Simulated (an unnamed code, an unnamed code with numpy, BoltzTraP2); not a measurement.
# Carriers in LiC, part 2 of 3

How do electrons and holes move in LiC? Find the band edges, their curvature and the transport coefficients against doping.

unnamed code; DFT PBEsol, scalar-relativistic, plane waves, PAW.

So far, gap on the ground-state mesh (eV): step 2 (a first look on a coarse mesh) 3.48; step 3 (run at the given cell) 3.24; step 4 (band mesh and path) 3.24.

## Step 5: Search between mesh points

An extremum need not lie on a mesh point. Small steps around each candidate give slope and curvature, and a Newton step moves towards the true extremum.

input.yaml

```yaml
crystal:
  lattice:
    - [-1.826, 2.4156, 2.7172]
    - [1.826, -2.4156, 2.7172]
    - [1.826, 2.4156, -2.7172]
  atoms:
    - { symbol: Li, position: [0.7382793381, 0.2382793381, 0.5] }
    - { symbol: Li, position: [0.2617206619, 0.7617206619, 0.5] }
    - { symbol: C, position: [0.1302225076, 0.0, 0.1302225076] }
    - { symbol: C, position: [0.8697774924, 0.0, 0.8697774924] }
kpoints:
  mp_grid: { grid: [8, 8, 8] }
hamiltonian:
  xc: pbesol
scf:
  occupations: { method: gaussian, width: 0.01 }
  n_extra_bands: 10
output:
  eigenvalues: true
  eigenstates:
    kpoints:
      - [0.166666667, -0.166666667, 0.333333333]
      - [0.145594912, -0.145594912, 0.354405088]
      - [0.194542313, -0.194542313, 0.36120898]
      - [0.19802273, -0.135310603, 0.30197727]
      - [0.171477745, -0.171477745, 0.367944372]
      - [0.132055628, -0.132055628, 0.328522255]
      - [0.173938771, -0.129594601, 0.326061229]
      - [0.129594601, -0.173938771, 0.370405399]
      - [0.20854981, -0.16420564, 0.330872307]
      - [0.16420564, -0.20854981, 0.375216477]
      - [0.187738421, -0.187738421, 0.312261579]
      - [0.13879102, -0.13879102, 0.305457687]
      - [0.135310603, -0.19802273, 0.364689397]
      - [0.161855589, -0.161855589, 0.298722294]
      - [0.201277706, -0.201277706, 0.338144411]
      - [0.159394562, -0.203738732, 0.340605438]
      - [0.203738732, -0.159394562, 0.296261268]
      - [0.124783523, -0.169127693, 0.33579436]
      - [0.169127693, -0.124783523, 0.29145019]
checkpoint:
  read: start.run
  write: ck
  compress: false
  write_wavefunctions: false
  write_every: 100000
```

Command:

```bash
dft run input.yaml --threads 2 --pin off --max-ram 5120MiB --backend cpu --events-out ev --progress --plain --runs-dir out
```

Numbers of over 12 decimals in the logs are rounded to 6 here.

Log:

```text
[...]
Crystal: 4 atoms, lattice volume = 47.941 Å³
Basis set: ecut = 420 eV, 923 PW (Γ)
Bands: 17, of which v1, the nominal top of the filled ones, is band 7 counted from 1 (6 counted from 0)
Symmetry: 8 space group operations
[...]
k-points: 95 of 512
[...]
SCF iter   6: F=-899.102052 eV  HF=-899.102052 eV  |F-HF|=1.14e-13  |Δ(HF+E_count)|=    0.00e0  Δρ=2.44e-9  dr2=2.78e-15  ethr=1.00e-12  ⟨swp⟩=1.0  Hψ=3610  notcnv=0
SCF 1 converged in 6 iterations: F = -899.102052 eV  dr2 = 2.78e-15
[...]
SCF converged after 6 iterations
Free energy (F): -899.102052 eV
[...]
Internal energy: -899.102052 eV  (E = F + TS)
E sigma→0 (E₀):  -899.102052 eV
Fermi energy:    2.545169 eV
[...]
--- Band table (eV; the first three rows and the last of 95) ---
  k-point 0: bands = [... 3 lower, -1.2877, -0.9530, 0.4892, 0.6106, 4.1646, 7.3362, 8.3659, 10.5390, ... 6 higher]
  k-point 1: bands = [... 3 lower, -1.7380, -0.5077, 0.2930, 0.4298, 4.4916, 6.8054, 8.6372, 10.3246, ... 6 higher]
  k-point 2: bands = [... 3 lower, -2.1570, -0.5018, -0.1013, 0.4352, 5.2398, 5.6043, 9.2988, 10.6175, ... 6 higher]
  k-point 94: bands = [... 3 lower, -2.9883, -1.2266, -0.2310, 0.0239, 7.8950, 8.4846, 8.5418, 10.1253, ... 6 higher]
```

The job ended after 2 s (2 threads of Arm Neoverse V2, shared host; peak memory 0.33 GiB; 3.8 s of CPU time).

## Step 6: Search between mesh points

input.yaml, the sections that differ from step 5:

```yaml
output:
  eigenvalues: true
  eigenstates:
    kpoints:
      - [0.160803355, -0.160803355, 0.365053597]
      - [0.153779437, -0.153779437, 0.372077515]
      - [0.170095237, -0.170095237, 0.374345479]
      - [0.171255376, -0.150351334, 0.354601576]
      - [0.162407047, -0.162407047, 0.37659061]
      - [0.149266342, -0.149266342, 0.363449904]
      - [0.16322739, -0.148446, 0.362629562]
      - [0.148446, -0.16322739, 0.377410952]
      - [0.174764403, -0.159983013, 0.364233255]
      - [0.159983013, -0.174764403, 0.379014645]
      - [0.167827273, -0.167827273, 0.358029679]
      - [0.151511473, -0.151511473, 0.355761715]
      - [0.150351334, -0.171255376, 0.375505618]
      - [0.159199662, -0.159199662, 0.353516584]
      - [0.172340368, -0.172340368, 0.36665729]
      - [0.15837932, -0.17316071, 0.367477632]
      - [0.17316071, -0.15837932, 0.352696242]
      - [0.146842307, -0.161623697, 0.365873939]
      - [0.161623697, -0.146842307, 0.351092549]
# crystal, kpoints, hamiltonian, scf, checkpoint: as in step 5
```

Log:

```text
[...]
Crystal: 4 atoms, lattice volume = 47.941 Å³
Basis set: ecut = 420 eV, 923 PW (Γ)
Bands: 17, of which v1, the nominal top of the filled ones, is band 7 counted from 1 (6 counted from 0)
Symmetry: 8 space group operations
[...]
k-points: 95 of 512
[...]
--- Band table (eV; the first three rows and the last of 95) ---
  k-point 0: bands = [... 3 lower, -1.2877, -0.9530, 0.4892, 0.6106, 4.1646, 7.3362, 8.3659, 10.5390, ... 6 higher]
  k-point 1: bands = [... 3 lower, -1.7380, -0.5077, 0.2930, 0.4298, 4.4916, 6.8054, 8.6372, 10.3246, ... 6 higher]
  k-point 2: bands = [... 3 lower, -2.1570, -0.5018, -0.1013, 0.4352, 5.2398, 5.6043, 9.2988, 10.6175, ... 6 higher]
  k-point 94: bands = [... 3 lower, -2.9883, -1.2266, -0.2310, 0.0239, 7.8950, 8.4846, 8.5418, 10.1253, ... 6 higher]
[key lines of the parts left out:]
SCF converged after 6 iterations
Free energy (F): -899.102052 eV
Fermi energy:    2.545169 eV
```

Wall time 2 s (2 threads); peak memory 0.33 GiB; 3.8 s of CPU time.

## Step 7: Curvature at the band edges

The curvature is taken from levels at small steps around each extremum, in 13 directions and at two step lengths.

input.yaml, the sections that differ from step 6:

```yaml
output:
  eigenvalues: true
  eigenstates:
    kpoints:
      - [0.0, 0.0, 0.0]
      - [-0.002324935, 0.002324935, 0.002324935]
      - [0.003075637, -0.003075637, 0.003075637]
      - [0.003459646, 0.003459646, -0.003459646]
      - [0.000530827, -0.000530827, 0.003818782]
      - [-0.003818782, 0.003818782, -0.000530827]
      - [0.000802362, 0.004090317, -0.000802362]
      - [-0.004090317, -0.000802362, 0.004090317]
      [... 257 more points cut here ...]
# crystal, kpoints, hamiltonian, scf, checkpoint: as in step 6
```

Log:

```text
[...]
Crystal: 4 atoms, lattice volume = 47.941 Å³
Basis set: ecut = 420 eV, 923 PW (Γ)
Bands: 17, of which v1, the nominal top of the filled ones, is band 7 counted from 1 (6 counted from 0)
Symmetry: 8 space group operations
[...]
k-points: 95 of 512
[...]
SCF iter   6: F=-899.102052 eV  HF=-899.102052 eV  |F-HF|=1.14e-13  |Δ(HF+E_count)|=    0.00e0  Δρ=2.44e-9  dr2=2.78e-15  ethr=1.00e-12  ⟨swp⟩=1.0  Hψ=3610  notcnv=0
SCF 1 converged in 6 iterations: F = -899.102052 eV  dr2 = 2.78e-15
[...]
SCF converged after 6 iterations
Free energy (F): -899.102052 eV
[...]
Internal energy: -899.102052 eV  (E = F + TS)
E sigma→0 (E₀):  -899.102052 eV
Fermi energy:    2.545169 eV
[...]
--- Band table (eV; the first three rows and the last of 95) ---
  k-point 0: bands = [... 3 lower, -1.2877, -0.9530, 0.4892, 0.6106, 4.1646, 7.3362, 8.3659, 10.5390, ... 6 higher]
  k-point 1: bands = [... 3 lower, -1.7380, -0.5077, 0.2930, 0.4298, 4.4916, 6.8054, 8.6372, 10.3246, ... 6 higher]
  k-point 2: bands = [... 3 lower, -2.1570, -0.5018, -0.1013, 0.4352, 5.2398, 5.6043, 9.2988, 10.6175, ... 6 higher]
  k-point 94: bands = [... 3 lower, -2.9883, -1.2266, -0.2310, 0.0239, 7.8950, 8.4846, 8.5418, 10.1253, ... 6 higher]
```

Run time: 4.2 s. Hardware: 2 threads; peak memory 0.34 GiB.

Numbers from this step:

| Property | Result |
| --- | --- |
| gap | 3.239 eV |
| least direct gap at the extrema | 3.554 eV |

Principal masses from central differences at 0.008 and 0.03 1/Å; none where several bands meet, where no mass tensor could be fitted or where the gap at the point is too small for a parabola. Band extrema:

| band | point | k1 | k2 | k3 | valleys in the zone | degeneracy | E - E_VBM (eV) | direct gap there (eV) | m1 (m_e) | m2 (m_e) | m3 (m_e) | DOS mass of one valley (m_e) | conductivity mass (m_e) | non-parabolicity (1/eV) |
| --- | --- | --- | --- | --- | --- | --- | --- | --- | --- | --- | --- | --- | --- | --- |
| conduction | Γ | 0 | 0 | 0 | 1 | 1 | 3.239 | 3.554 | 0.459 | 0.494 | 1.31 | 0.667 | 0.604 | - |
| conduction | T | 0 | 0 | -0.5 | 2 | 1 | 3.354 | 3.554 | 0.628 | 0.886 | 0.909 | 0.797 | 0.785 | - |
| conduction | R | 0 | -0.5 | 0 | 2 | 1 | 3.479 | 4.342 | 0.458 | 1.27 | 1.66 | 0.986 | 0.838 | - |
| valence | W | 0.25 | 0.25 | 0.25 | 2 | 1 | 0 | 3.996 | 0.864 | 3.73 | 4.74 | 2.48 | 1.83 | - |
| valence | (0.16,-0.16,0.37) | 0.1613 | -0.1613 | 0.3658 | 4 | 1 | -0.0661 | 4.859 | 0.874 | 3.67 | 4.62 | 2.46 | 1.84 | - |

Cartesian directions of the cell. Directional masses, by row:

| band | point | branch from the edge | offset from the edge (eV) | m along 100 (m_e) | m along 010 (m_e) | m along 001 (m_e) | m along 110 (m_e) | m along 101 (m_e) | m along 011 (m_e) | m along 111 (m_e) |
| --- | --- | --- | --- | --- | --- | --- | --- | --- | --- | --- |
| conduction | Γ | 1 | 0 | 1.32 | 0.458 | 0.495 | 0.68 | 0.715 | 0.476 | 0.604 |
| conduction | T | 1 | 0 | 0.65 | 0.865 | 0.885 | 0.839 | 0.75 | 0.877 | 0.854 |
| conduction | R | 1 | 0 | 0.7 | 1.27 | 0.742 | 0.896 | 1.64 | 0.934 | 1.5 |
| valence | W | 1 | 0 | 4.94 | 0.865 | 3.74 | 1.45 | 4.08 | 1.41 | 1.84 |
| valence | (0.16,-0.16,0.37) | 1 | 0 | 3.62 | 0.879 | 4.58 | 1.54 | 4.06 | 1.48 | 2 |

The refined gap is 3.239 eV, within a few meV of the value on the ground-state mesh.

## Step 8: Boltzmann transport at constant relaxation time

Boltzmann transport with one relaxation time: doping only moves the chemical potential, and τ drops out of the Seebeck and Hall coefficients.

This step: DFT PBEsol, scalar-relativistic, plane waves, PAW (unnamed code with numpy post-processing).

Numbers from this step:

- hole density-of-states mass at 300 K: 4.62 m_e, all valleys
- electron density-of-states mass at 300 K: 0.671 m_e, all valleys; rough where light
- gap used: 3.239 eV

Rigid bands, constant relaxation time; rows that the mesh does not resolve are left out. Transport, by row, the first 40 of 48 rows:

| T (K) | doping (cm^-3, + holes) | mu - E_VBM (eV) | S x (uV/K) | S y (uV/K) | S z (uV/K) | sigma/tau x (1/(Ω m s)) | sigma/tau y (1/(Ω m s)) | sigma/tau z (1/(Ω m s)) | kappa_e/tau x (W/(m K s)) | kappa_e/tau y (W/(m K s)) | kappa_e/tau z (W/(m K s)) | S² sigma/tau x (W/(m K² s)) | S² sigma/tau y (W/(m K² s)) | S² sigma/tau z (W/(m K² s)) | R_H, B along z (cm³/C) | Lorenz number (1e-8 V²/K²) | conductivity mass (m_e) | minority/majority carriers | mean S with tau ~ 1/DOS (uV/K) |
| --- | --- | --- | --- | --- | --- | --- | --- | --- | --- | --- | --- | --- | --- | --- | --- | --- | --- | --- | --- |
| 300 | -1.00e21 | 3.517 | -73.2 | -55 | -58 | 3.19e19 | 3.88e19 | 3.56e19 | 2.34e14 | 2.78e14 | 2.58e14 | 1.71e11 | 1.17e11 | 1.20e11 | -0.00551 | 2.41 | 0.795 | 2.00e-60 | -14.3 |
| 300 | -3.00e20 | 3.407 | -113.1 | -84.5 | -84.2 | 8.43e18 | 1.40e19 | 1.27e19 | 6.34e13 | 1.01e14 | 9.25e13 | 1.08e11 | 1.00e11 | 9.02e10 | -0.0187 | 2.43 | 0.721 | 4.80e-58 | -26.6 |
| 300 | -1.00e20 | 3.336 | -155 | -119.9 | -118.8 | 2.38e18 | 5.28e18 | 4.83e18 | 2.11e13 | 3.91e13 | 3.57e13 | 5.72e10 | 7.59e10 | 6.81e10 | -0.0588 | 2.56 | 0.677 | 2.30e-56 | -41.1 |
| 300 | -3.00e19 | 3.276 | -201.9 | -181.6 | -180.9 | 6.72e17 | 1.68e18 | 1.54e18 | 6.09e12 | 1.17e13 | 1.07e13 | 2.74e10 | 5.53e10 | 5.04e10 | -0.203 | 2.44 | 0.652 | 7.70e-55 | -113.2 |
| 300 | -1.00e19 | 3.237 | -274.5 | -261.3 | -260.9 | 2.25e17 | 5.68e17 | 5.22e17 | 1.93e12 | 3.78e12 | 3.45e12 | 1.70e10 | 3.88e10 | 3.55e10 | -0.615 | 2.32 | 0.643 | 1.10e-53 | -194.5 |
| 300 | -3.00e18 | 3.201 | -370.1 | -359.5 | -359.2 | 6.80e16 | 1.72e17 | 1.57e17 | 5.64e11 | 1.12e12 | 1.02e12 | 9.32e9 | 2.22e10 | 2.03e10 | -2.05 | 2.27 | 0.639 | 1.40e-52 | -292.4 |
| 300 | -1.00e18 | 3.172 | -462.4 | -452.6 | -452.3 | 2.27e16 | 5.72e16 | 5.26e16 | 1.86e11 | 3.70e11 | 3.38e11 | 4.86e9 | 1.17e10 | 1.08e10 | -6.17 | 2.25 | 0.638 | 1.30e-51 | -385.3 |
| 300 | -1.00e17 | 3.112 | -659.7 | -650.3 | -650 | 2.28e15 | 5.73e15 | 5.26e15 | 1.86e10 | 3.69e10 | 3.37e10 | 9.90e8 | 2.42e9 | 2.22e9 | -61.7 | 2.24 | 0.637 | 1.30e-49 | -582.8 |
| 300 | 1.00e17 | 0.2022 | 906.1 | 925.8 | 886.7 | 4.91e14 | 3.00e15 | 5.61e14 | 2.97e9 | 2.13e10 | 2.88e9 | 4.03e8 | 2.57e9 | 4.41e8 | 63 | 2.24 | 2.09 | 1.30e-49 | 820.2 |
| 300 | 1.00e18 | 0.1426 | 707.7 | 727.4 | 688.3 | 4.90e15 | 3.00e16 | 5.61e15 | 2.97e10 | 2.13e11 | 2.88e10 | 2.46e9 | 1.59e10 | 2.66e9 | 6.3 | 2.24 | 2.09 | 1.30e-51 | 621.8 |
| 300 | 3.00e18 | 0.1142 | 613.2 | 632.9 | 593.8 | 1.47e16 | 8.99e16 | 1.68e16 | 8.91e10 | 6.40e11 | 8.64e10 | 5.53e9 | 3.60e10 | 5.93e9 | 2.1 | 2.24 | 2.09 | 1.50e-52 | 527.3 |
| 300 | 1.00e19 | 0.0828 | 509.9 | 529.6 | 490.4 | 4.90e16 | 3.00e17 | 5.59e16 | 2.97e11 | 2.13e12 | 2.88e11 | 1.27e10 | 8.40e10 | 1.35e10 | 0.63 | 2.24 | 2.09 | 1.30e-53 | 424 |
| 300 | 3.00e19 | 0.0539 | 416.5 | 436.3 | 396.8 | 1.46e17 | 8.98e17 | 1.67e17 | 8.86e11 | 6.37e12 | 8.59e11 | 2.54e10 | 1.71e11 | 2.63e10 | 0.21 | 2.24 | 2.09 | 1.40e-54 | 330.6 |
| 300 | 1.00e20 | 0.0208 | 317.1 | 337 | 296.8 | 4.82e17 | 2.98e18 | 5.44e17 | 2.91e12 | 2.10e13 | 2.82e12 | 4.84e10 | 3.38e11 | 4.79e10 | 0.0629 | 2.23 | 2.11 | 1.20e-55 | 231.1 |
| 300 | 3.00e20 | -0.0125 | 233.4 | 253.6 | 211.8 | 1.40e18 | 8.85e18 | 1.54e18 | 8.30e12 | 6.12e13 | 8.05e12 | 7.62e10 | 5.69e11 | 6.91e10 | 0.021 | 2.19 | 2.15 | 1.10e-56 | 148.3 |
| 300 | 1.00e21 | -0.0567 | 154.2 | 175.4 | 132.6 | 4.29e18 | 2.88e19 | 4.34e18 | 2.35e13 | 1.83e14 | 2.26e13 | 1.02e11 | 8.85e11 | 7.63e10 | 0.00627 | 2.04 | 2.26 | 6.00e-58 | 83.8 |
| 600 | -1.00e21 | 3.497 | -134.5 | -103.5 | -107.3 | 3.18e19 | 3.66e19 | 3.40e19 | 4.58e14 | 4.92e14 | 4.62e14 | 5.76e11 | 3.93e11 | 3.92e11 | -0.00548 | 2.29 | 0.824 | 4.30e-30 | -35 |
| 600 | -3.00e20 | 3.377 | -201.6 | -157.6 | -159.6 | 8.81e18 | 1.29e19 | 1.18e19 | 1.38e14 | 1.80e14 | 1.69e14 | 3.58e11 | 3.21e11 | 3.01e11 | -0.0184 | 2.42 | 0.756 | 1.50e-28 | -63 |
| 600 | -1.00e20 | 3.293 | -272.4 | -220.4 | -221.3 | 2.73e18 | 4.70e18 | 4.29e18 | 4.72e13 | 6.71e13 | 6.28e13 | 2.02e11 | 2.28e11 | 2.10e11 | -0.0561 | 2.52 | 0.722 | 2.20e-27 | -115.8 |
| 600 | -3.00e19 | 3.217 | -359.9 | -306.4 | -306.8 | 7.87e17 | 1.47e18 | 1.34e18 | 1.46e13 | 2.12e13 | 1.97e13 | 1.02e11 | 1.38e11 | 1.26e11 | -0.189 | 2.57 | 0.705 | 3.20e-26 | -201.5 |
| 600 | -1.00e19 | 3.155 | -448.2 | -394.8 | -395.2 | 2.59e17 | 4.96e17 | 4.54e17 | 4.92e12 | 7.15e12 | 6.67e12 | 5.21e10 | 7.74e10 | 7.09e10 | -0.571 | 2.58 | 0.699 | 3.20e-25 | -290.5 |
| 600 | -3.00e18 | 3.091 | -549.5 | -496.3 | -496.6 | 7.74e16 | 1.50e17 | 1.37e17 | 1.48e12 | 2.16e12 | 2.01e12 | 2.34e10 | 3.69e10 | 3.38e10 | -1.91 | 2.58 | 0.697 | 3.70e-24 | -392.2 |
| 600 | -1.00e18 | 3.034 | -643.4 | -590.3 | -590.6 | 2.58e16 | 5.00e16 | 4.57e16 | 4.94e11 | 7.20e11 | 6.70e11 | 1.07e10 | 1.74e10 | 1.59e10 | -5.73 | 2.59 | 0.696 | 3.30e-23 | -486.2 |
| 600 | -1.00e17 | 2.915 | -841.5 | -788.4 | -788.7 | 2.58e15 | 5.00e15 | 4.57e15 | 4.95e10 | 7.20e10 | 6.70e10 | 1.82e9 | 3.11e9 | 2.85e9 | -57.3 | 2.59 | 0.696 | 3.30e-21 | -684.4 |
| 600 | 1.00e17 | 0.4769 | 1006 | 1032 | 986 | 3.67e14 | 2.74e15 | 3.54e14 | 3.14e9 | 2.55e10 | 2.85e9 | 3.71e8 | 2.92e9 | 3.44e8 | 61.5 | 1.52 | 2.44 | 3.30e-21 | 951.1 |
| 600 | 1.00e18 | 0.3578 | 807.1 | 833.8 | 787.6 | 3.67e15 | 2.74e16 | 3.54e15 | 3.14e10 | 2.55e11 | 2.85e10 | 2.39e9 | 1.91e10 | 2.20e9 | 6.15 | 1.52 | 2.44 | 3.30e-23 | 752.7 |
| 600 | 3.00e18 | 0.301 | 712.5 | 739.1 | 692.9 | 1.10e16 | 8.22e16 | 1.06e16 | 9.43e10 | 7.66e11 | 8.55e10 | 5.58e9 | 4.49e10 | 5.10e9 | 2.05 | 1.52 | 2.44 | 3.70e-24 | 658.1 |
| 600 | 1.00e19 | 0.2386 | 608.8 | 635.4 | 589.3 | 3.66e16 | 2.74e17 | 3.54e16 | 3.14e11 | 2.55e12 | 2.85e11 | 1.36e10 | 1.11e11 | 1.23e10 | 0.615 | 1.52 | 2.44 | 3.30e-25 | 554.6 |
| 600 | 3.00e19 | 0.1816 | 514.3 | 540.9 | 494.8 | 1.10e17 | 8.22e17 | 1.06e17 | 9.41e11 | 7.65e12 | 8.53e11 | 2.90e10 | 2.41e11 | 2.59e10 | 0.205 | 1.52 | 2.44 | 3.70e-26 | 460.4 |
| 600 | 1.00e20 | 0.1185 | 411.2 | 437.8 | 391.9 | 3.64e17 | 2.74e18 | 3.49e17 | 3.12e12 | 2.54e13 | 2.83e12 | 6.15e10 | 5.24e11 | 5.37e10 | 0.0614 | 1.51 | 2.45 | 3.30e-27 | 358.7 |
| 600 | 3.00e20 | 0.0592 | 318.3 | 344.6 | 299.4 | 1.08e18 | 8.17e18 | 1.02e18 | 9.24e12 | 7.51e13 | 8.35e12 | 1.09e11 | 9.71e11 | 9.14e10 | 0.0204 | 1.51 | 2.47 | 3.50e-28 | 269.4 |
| 600 | 1.00e21 | -0.0111 | 219.4 | 245 | 201.9 | 3.41e18 | 2.69e19 | 3.12e18 | 2.98e13 | 2.42e14 | 2.66e13 | 1.64e11 | 1.61e12 | 1.27e11 | 0.00605 | 1.49 | 2.53 | 2.70e-29 | 182.8 |
| 900 | -1.00e21 | 3.465 | -183 | -144.4 | -147.7 | 3.16e19 | 3.38e19 | 3.16e19 | 6.39e14 | 6.23e14 | 5.82e14 | 1.06e12 | 7.04e11 | 6.89e11 | -0.00542 | 2.11 | 0.872 | 8.40e-20 | -61.2 |
| 900 | -3.00e20 | 3.328 | -265.9 | -216.2 | -219.3 | 9.09e18 | 1.16e19 | 1.07e19 | 2.00e14 | 2.22e14 | 2.09e14 | 6.43e11 | 5.40e11 | 5.14e11 | -0.0182 | 2.23 | 0.81 | 1.60e-18 | -110.4 |
| 900 | -1.00e20 | 3.226 | -350.1 | -294.1 | -296.8 | 2.94e18 | 4.08e18 | 3.76e18 | 6.84e13 | 8.05e13 | 7.58e13 | 3.60e11 | 3.53e11 | 3.32e11 | -0.0547 | 2.31 | 0.784 | 1.80e-17 | -180.4 |
| 900 | -3.00e19 | 3.125 | -448.6 | -390 | -392.4 | 8.68e17 | 1.26e18 | 1.16e18 | 2.09e13 | 2.51e13 | 2.36e13 | 1.75e11 | 1.91e11 | 1.78e11 | -0.183 | 2.36 | 0.772 | 2.20e-16 | -273.9 |
| 900 | -1.00e19 | 3.037 | -541.5 | -482.1 | -484.4 | 2.88e17 | 4.22e17 | 3.89e17 | 7.00e12 | 8.46e12 | 7.97e12 | 8.44e10 | 9.82e10 | 9.13e10 | -0.549 | 2.37 | 0.769 | 2.10e-15 | -365.5 |
| 900 | -3.00e18 | 2.943 | -644.6 | -584.9 | -587.2 | 8.62e16 | 1.27e17 | 1.17e17 | 2.11e12 | 2.55e12 | 2.40e12 | 3.58e10 | 4.35e10 | 4.04e10 | -1.83 | 2.37 | 0.768 | 2.30e-14 | -468.1 |
| 900 | -1.00e18 | 2.858 | -739 | -679.3 | -681.6 | 2.87e16 | 4.24e16 | 3.90e16 | 7.02e11 | 8.51e11 | 8.02e11 | 1.57e10 | 1.96e10 | 1.81e10 | -5.49 | 2.37 | 0.767 | 2.10e-13 | -562.5 |
| 900 | -1.00e17 | 2.679 | -937.4 | -877.6 | -879.9 | 2.87e15 | 4.24e15 | 3.91e15 | 7.02e10 | 8.52e10 | 8.02e10 | 2.52e9 | 3.27e9 | 3.02e9 | -54.9 | 2.38 | 0.767 | 2.10e-11 | -760.8 |

Mean of the diagonal. Seebeck coefficient against p-type doping:

| p-type doping (cm^-3) | 300 K (μV/K) | 600 K (μV/K) | 900 K (μV/K) |
| --- | --- | --- | --- |
| 1.0e17 | 906 | 1008 | 1055 |
| 1.0e18 | 708 | 810 | 856 |
| 3.0e18 | 613 | 715 | 762 |
| 1.0e19 | 510 | 611 | 658 |
| 3.0e19 | 416 | 517 | 563 |
| 1.0e20 | 317 | 414 | 460 |
| 3.0e20 | 233 | 321 | 366 |
| 1.0e21 | 154 | 222 | 264 |

Density of states against energy, zero at the valence-band maximum; read off at these points:

energy (eV), density of states (states/eV/cell) and a bar:
```
    -1.40       2.72 ####################
    -1.20       2.68 ####################
    -1.00       2.60 ###################
    -0.80       2.46 ##################
    -0.60       3.06 #######################
    -0.40       4.01 ##############################
    -0.20       2.84 #####################
    -0.14       3.02 #######################
     0.00       0.17 #
     0.20       0.00 
     0.40       0.00 
     0.60       0.00 
     0.80       0.00 
     1.00       0.00 
     1.20       0.00 
     1.40       0.00 
     1.60       0.00 
     1.80       0.00 
     2.00       0.00 
     2.20       0.00 
     2.40       0.00 
     2.60       0.00 
     2.80       0.00 
     3.00       0.00 
     3.20       0.00 
     3.40       0.18 #
     3.60       0.69 #####
     3.80       1.53 ###########
     4.00       1.36 ##########
     4.20       1.05 ########
     4.40       0.84 ######
     4.60       0.80 ######
```

Settings: bands on 12×12×12 points, 1647 star functions (5 a point), sums on 63×72×77; no shift of the gap.

The thermal density-of-states mass of electrons, 0.67 mₑ, agrees with 0.67 mₑ from the curvature and the valley count.

(Part 2 of 3 ends here.)

[Launcher and loader lines and one remark on files are left out of these logs.]

[Logs are printed without paths, hosts, clocks, repeated set-up lines and the standing remarks that a program may print on its own settings, such as how far it seeks lower states.]

[Hosts, paths, dates, database ids (printed as entryN), source tags and the programs' standing remarks are cut or masked in the printed files.]
